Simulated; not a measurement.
# How many bands does the GW gap of CaSnO3 (Megawite) need?, part 2 of 2

Aim: see how the G0W0 gap of CaSnO3 (Megawite) on LDA moves with empty bands and screening cutoff, and what each rung costs.

G0W0 on LDA, plane waves, PAW. Known limits of the many-body steps: not at the basis limit; no spin-orbit coupling; coarse k mesh.

So far. Step 4 (934 empty bands, screening to 140 eV): Against the run with 2×2×2 mesh, 434 empty bands, screening to 84 eV, the gap moves by +0.02 eV.

## 5. Changing the frequency model: 2×2×2 mesh, 434 empty bands, screening to 84 eV, plasmon pole

A plasmon pole stands in for the full frequency dependence of the screening; this run shows what that costs in accuracy. Bands and cutoff differ from the step before, so it is read against an earlier run that matches them.

Contents of input.yaml:

```yaml
crystal:
  lattice:
    - [5.681, 0.0, 0.0]
    - [0.0, 7.906, 0.0]
    - [0.0, 0.0, 5.532]
  atoms:
    - { symbol: Ca, position: [0.0509, 0.25, 0.9869] }
    - { symbol: Ca, position: [0.9491, 0.75, 0.0131] }
    - { symbol: Ca, position: [0.4491, 0.75, 0.4869] }
    - { symbol: Ca, position: [0.5509, 0.25, 0.5131] }
    - { symbol: Sn, position: [0.5, 0.0, 0.0] }
    - { symbol: Sn, position: [0.5, 0.5, 0.0] }
    - { symbol: Sn, position: [0.0, 0.0, 0.5] }
    - { symbol: Sn, position: [0.0, 0.5, 0.5] }
    - { symbol: O, position: [0.4615, 0.25, 0.0994] }
    - { symbol: O, position: [0.5385, 0.75, 0.9006] }
    - { symbol: O, position: [0.0385, 0.75, 0.5994] }
    - { symbol: O, position: [0.9615, 0.25, 0.4006] }
    - { symbol: O, position: [0.2981, 0.0514, 0.6992] }
    - { symbol: O, position: [0.7019, 0.5514, 0.3008] }
    - { symbol: O, position: [0.2019, 0.9486, 0.1992] }
    - { symbol: O, position: [0.7981, 0.4486, 0.8008] }
    - { symbol: O, position: [0.7019, 0.9486, 0.3008] }
    - { symbol: O, position: [0.2981, 0.4486, 0.6992] }
    - { symbol: O, position: [0.7981, 0.0514, 0.8008] }
    - { symbol: O, position: [0.2019, 0.5514, 0.1992] }
kpoints:
  mp_grid: { grid: [2, 2, 2] }
hamiltonian:
  xc: lda
scf:
  occupations: { method: fixed }
gw:
  n_empty_bands: 434
  ecut_chi: 84
  qp_bands: [v4, c4]
  qp_kpoints: band_edges
  screening: { model: godby_needs }
```

Started as:

```
$ dft run input.yaml --threads 24 --pin off --max-ram 82944MiB --backend cuda --events-out ev --progress --plain --runs-dir out --devices 1 --max-vram 78GiB
```

Numbers of over 12 decimals in the logs are rounded to 6 here.

What it wrote:

```text
GPUs: using 1 of 1 available (devices: 1).
[...]
Crystal: 20 atoms, lattice volume = 248.464 Å³
Basis set: ecut = 420 eV, 4871 PW (Γ)
Bands: 104, of which v1, the nominal top of the filled ones, is band 84 counted from 1 (83 counted from 0)
Symmetry: 8 space group operations
[...]
k-points: 8
[...]
1    86     12.7145   -14.6396    -3.6130   -19.8827  0.8278    14.3541    14.3447  root
     1    87     14.4087   -13.9277    -4.2138   -19.9859  0.8239    16.2649    16.2531  root
[...]
7    85     14.1247   -14.7307    -4.0162   -20.6067  0.8212    15.9990    15.9846  root
     7    86     14.1247   -14.7307    -4.0162   -20.6067  0.8212    15.9990    15.9846  root
     7    87     14.1247   -14.7307    -4.0162   -20.6067  0.8212    15.9990    15.9846  root
     7    88     14.1247   -14.7307    -4.0162   -20.6067  0.8212    15.9990    15.9846  root
[key lines of the parts left out:]
SCF converged after 8 iterations
```

Elapsed: 5.5 s, on 1 × NVIDIA GB200 (shared by 2 runs) with 24 threads of Arm Neoverse V2, shared host; peak memory 1.8 GiB; 34 s of CPU time.

Numbers from this step:

```yaml
bands_summed: 518
plasmon_pole_fit_frequency: 30.53 eV
rpa_eps_infinity_on_this_mesh_eigenvalues: 4.422, 4.430, 4.619
plane_waves_in_the_screening_matrix: 427
g0w0_gap_on_the_mesh: 4.166 eV
k_of_the_valence_top: -0.5, 0, -0.5
k_of_the_conduction_bottom: 0, 0, 0
starting_gap_on_the_mesh: 2.523 eV
least_direct_g0w0_gap_on_the_computed_points: 4.261 eV
```

Against the run with 2×2×2 mesh, 434 empty bands, screening to 84 eV, the gap moves by +0.05 eV.

## 6. Changing the files: 2×2×2 mesh, 434 empty bands, screening to 84 eV, hard PAW files

Other atomic data (hard PAW) test the pseudisation: the cutoff goes from 420 to 930 eV and the valence electrons from 168 to 200, which opens shells that were frozen.

input.yaml, as its differences from that of step 5:

```diff
@@ -30,2 +30,3 @@
   xc: lda
+  pseudopotentials: { kind: paw, source: dft }
 scf:
@@ -37,2 +38,2 @@
   qp_kpoints: band_edges
-  screening: { model: godby_needs }
+  screening: { model: contour_deformation }
```

What it wrote:

```text
GPUs: using 1 of 1 available (devices: 1).
[...]
Crystal: 20 atoms, lattice volume = 248.464 Å³
Basis set: ecut = 930 eV, 15949 PW (Γ)
Bands: 120, of which v1, the nominal top of the filled ones, is band 100 counted from 1 (99 counted from 0)
Symmetry: 8 space group operations
[...]
k-points: 8
[...]
1   102     13.6500   -14.6393    -3.7075   -19.8902  0.8030    15.2249    15.1934  root
     1   103     15.3440   -13.9248    -4.3547   -19.9886  0.7923    17.1014    17.0531  root
[...]
7   101     15.0603   -14.7300    -4.1576   -20.6125  0.7899    16.8375    16.7852  root
     7   102     15.0603   -14.7300    -4.1576   -20.6125  0.7899    16.8375    16.7852  root
     7   103     15.0603   -14.7300    -4.1576   -20.6125  0.7899    16.8375    16.7852  root
     7   104     15.0603   -14.7300    -4.1576   -20.6125  0.7899    16.8375    16.7852  root
[key lines of the parts left out:]
SCF converged after 10 iterations
```

Elapsed: 9.5 s, on 1 × NVIDIA GB200 (shared by 2 runs) with 24 threads; peak memory 3.4 GiB; 29 s of CPU time.

Numbers from this step:

| Item | Value |
| --- | --- |
| bands summed | 534 |
| RPA ε∞ on this mesh (eigenvalues) | 4.421, 4.430, 4.619 |
| plane waves in the screening matrix | 427 |
| G0W0 gap on the mesh | 4.120 eV |
| k of the valence top | -0.5, 0, -0.5 |
| k of the conduction bottom | 0, 0, 0 |
| starting gap on the mesh | 2.526 eV |
| least direct G0W0 gap on the computed points | 4.213 eV |

Against the run with 2×2×2 mesh, 434 empty bands, screening to 84 eV, the gap moves by +0.008 eV.

## 7. The runs together

Times are wall times on 1 × NVIDIA GB200 (shared by 2 runs) with 24 threads of Arm Neoverse V2, shared host, good to a factor of about two.

```tsv
mesh	files	frequency	bands summed	cutoff (eV)	start (eV)	G0W0 (eV)	time	host memory (GiB)
2×2×2	default PAW	contour deformation	237	42	2.523	4.253	3.3 s	1.4
2×2×2	default PAW	contour deformation	518	84	2.523	4.112	4.8 s	1.9
2×2×2	default PAW	contour deformation	1018	140	2.523	4.135	11 s	2.9
2×2×2	default PAW	plasmon pole	518	84	2.523	4.166	5.5 s	1.8
2×2×2	hard PAW	contour deformation	534	84	2.526	4.120	9.5 s	3.4
```

The parts of the quasiparticle energy at the two band edges (eV; QP = start + Σx + Σc − Vxc):

```tsv
run	edge	start	Σx	Σc	Vxc	Z	QP
237 bands	valence top	8.34	-26.14	5.02	-20.85	0.76	8.07
237 bands	conduction bottom	10.86	-15.49	-2.47	-19.41	0.81	12.32
518 bands	valence top	8.34	-26.14	4.88	-20.85	0.75	7.93
518 bands	conduction bottom	10.86	-15.49	-2.75	-19.41	0.80	12.04
1018 bands	valence top	8.34	-26.14	4.63	-20.85	0.75	7.68
1018 bands	conduction bottom	10.86	-15.49	-2.98	-19.41	0.80	11.81
```

## 8. What came out

| Quantity | Value |
| --- | --- |
| 237 bands, 42 eV | 4.253 eV |
| 518 bands, 84 eV | 4.112 eV |
| 1018 bands, 140 eV | 4.135 eV |
| mesh and start | 2×2×2, LDA |

In words: From 237 to 1018 bands the gap moves by −0.12 eV while the time grows 3.5-fold. Σc changes by −0.39 eV at the valence top and −0.51 eV at the conduction bottom, so the levels themselves move more than the gap between them. The gap turns back along the series, so no limit is drawn from it. The plasmon-pole model gives +0.05 eV against contour deformation, 3 % of the correction, and saved no time in this program. Hard PAW files move the gap by +0.01 eV at equal bands and cutoff, +0.003 eV of it in the start. The 2×2×2 mesh is coarse for this cell (its supercell is 11 Å along the shortest edge). The RPA ε∞ on it, from the LDA start, is 4.36, 4.37 and 4.55; such meshes misread the long-range screening, most where the gap is narrow. The many-body steps are scalar-relativistic: spin-orbit coupling is not in them.

[Paths, hosts, dates, memory and timing lines, banners, echoed tables and standing remarks are left out of the program output.]

[Logs are printed without paths, hosts, clocks, repeated set-up lines and the standing remarks that a program may print on its own settings, such as how far it seeks lower states.]

[Runs of the session that timed out or met a known fault of the program may be left out.]

[Cells called generated may have been cut or substituted from an entry of the Crystallography Open Database or the Materials Project.]

[Hosts, paths, dates, database ids (printed as entryN), source tags and the programs' standing remarks are cut or masked in the printed files.]
